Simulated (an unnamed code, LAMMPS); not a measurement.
## Amorphous 63GeO2-24PbO-13Al2O3 (mol %) (115 atoms): a reference run and its variants

Density of this cell: 4.75 g/cm³. The cell holds 115 atoms: 24 Ge, 9 Pb, 10 Al and 72 O. Its edges and angles: a = 12.073 Å, b = 12.073 Å, c = 12.073 Å, α = 90.0°, β = 90.0°, γ = 90.0°. 115 atoms (24 Ge, 9 Sr, 10 Al, 72 O) placed at random at 3.86 g/cm³, melted at 5000 K for 10 ps at fixed volume with the Morse and Coulomb pair potential with partial charges (Pedone, Malavasi, Menziani, Cormack and Segre, J. Phys. Chem. B 110, 11780 (2006)). Quenched from 5000 K to 300 K at 300 K/ps and fixed volume, held 10 ps at zero pressure, then minimised at fixed cell. Then Sr was replaced by Pb and the cell scaled by 1.008 (the potential has no terms for the new elements, so the cell is a start for a DFT relaxation).

Geometry: as in the input.

Reference run: Kohn-Sham DFT, PBE, PAW (set soft_2), plane waves (unnamed code), cutoff 420 eV, Γ point, fermi-dirac smearing of 0.025 eV.

| Quantity | Value |
| --- | --- |
| r.m.s. force component | 0.7984 eV/Å |
| pressure | 3.353 GPa |
| gap (highest filled to lowest empty level) | 1.628 eV |
| SCF cycles | 10 |
| time | 32 s on 4 threads of Intel Xeon at 2.60GHz (Ice Lake), shared host |

**Question.** The same geometry is run again with each of these changes. How far do the results move, and how long does each run take?
- cutoff 200 eV
- functional r2SCAN (500 eV)
- functional PBEsol

Differences are against the plane-wave reference (Kohn-Sham DFT, PBE, PAW (set soft_2), plane waves), whose r.m.s. force component is 0.798 eV/Å. Energies are set beside the reference only for runs with its functional, potentials and electron count. The program adds a Pulay correction for the finite basis to its stress, so pressure follows the cutoff otherwise than in a code without one. Times are for 4 threads of Intel Xeon at 2.60GHz (Ice Lake), shared host. The reference's time includes ELF and grids, which some other runs skip.

| run | Δ force, r.m.s. (meV/Å) | share of r.m.s. force (%) | Δ energy (meV/atom) | Δ pressure (GPa) | Δ gap (eV) | cycles | time | host memory (GiB) |
| --- | --- | --- | --- | --- | --- | --- | --- | --- |
| reference | - | - | - | - | - | 10 | 32 s | 2.9 |
| cutoff 200 eV | 413 | 51.7 | 6798 | 3.35 | -0.0994 | 12 | 15 s | 1.3 |
| functional r2SCAN (500 eV) | 167 | 21.0 | - | -5.05 | 0.299 | 10 | 63 s | 5.5 |
| functional PBEsol | 93.4 | 11.7 | - | -3.69 | -0.0281 | 11 | 29 s | 2.9 |

Among the changes of functional, dispersion, potentials or spin set against this reference, functional r2SCAN (500 eV) moves the forces most, by 167 meV/Å r.m.s. (21 %). The setting cutoff 200 eV changes forces by 413 meV/Å r.m.s. 

[Hosts, paths, dates, database ids (printed as entryN), source tags and the programs' standing remarks are cut or masked in the printed files.]
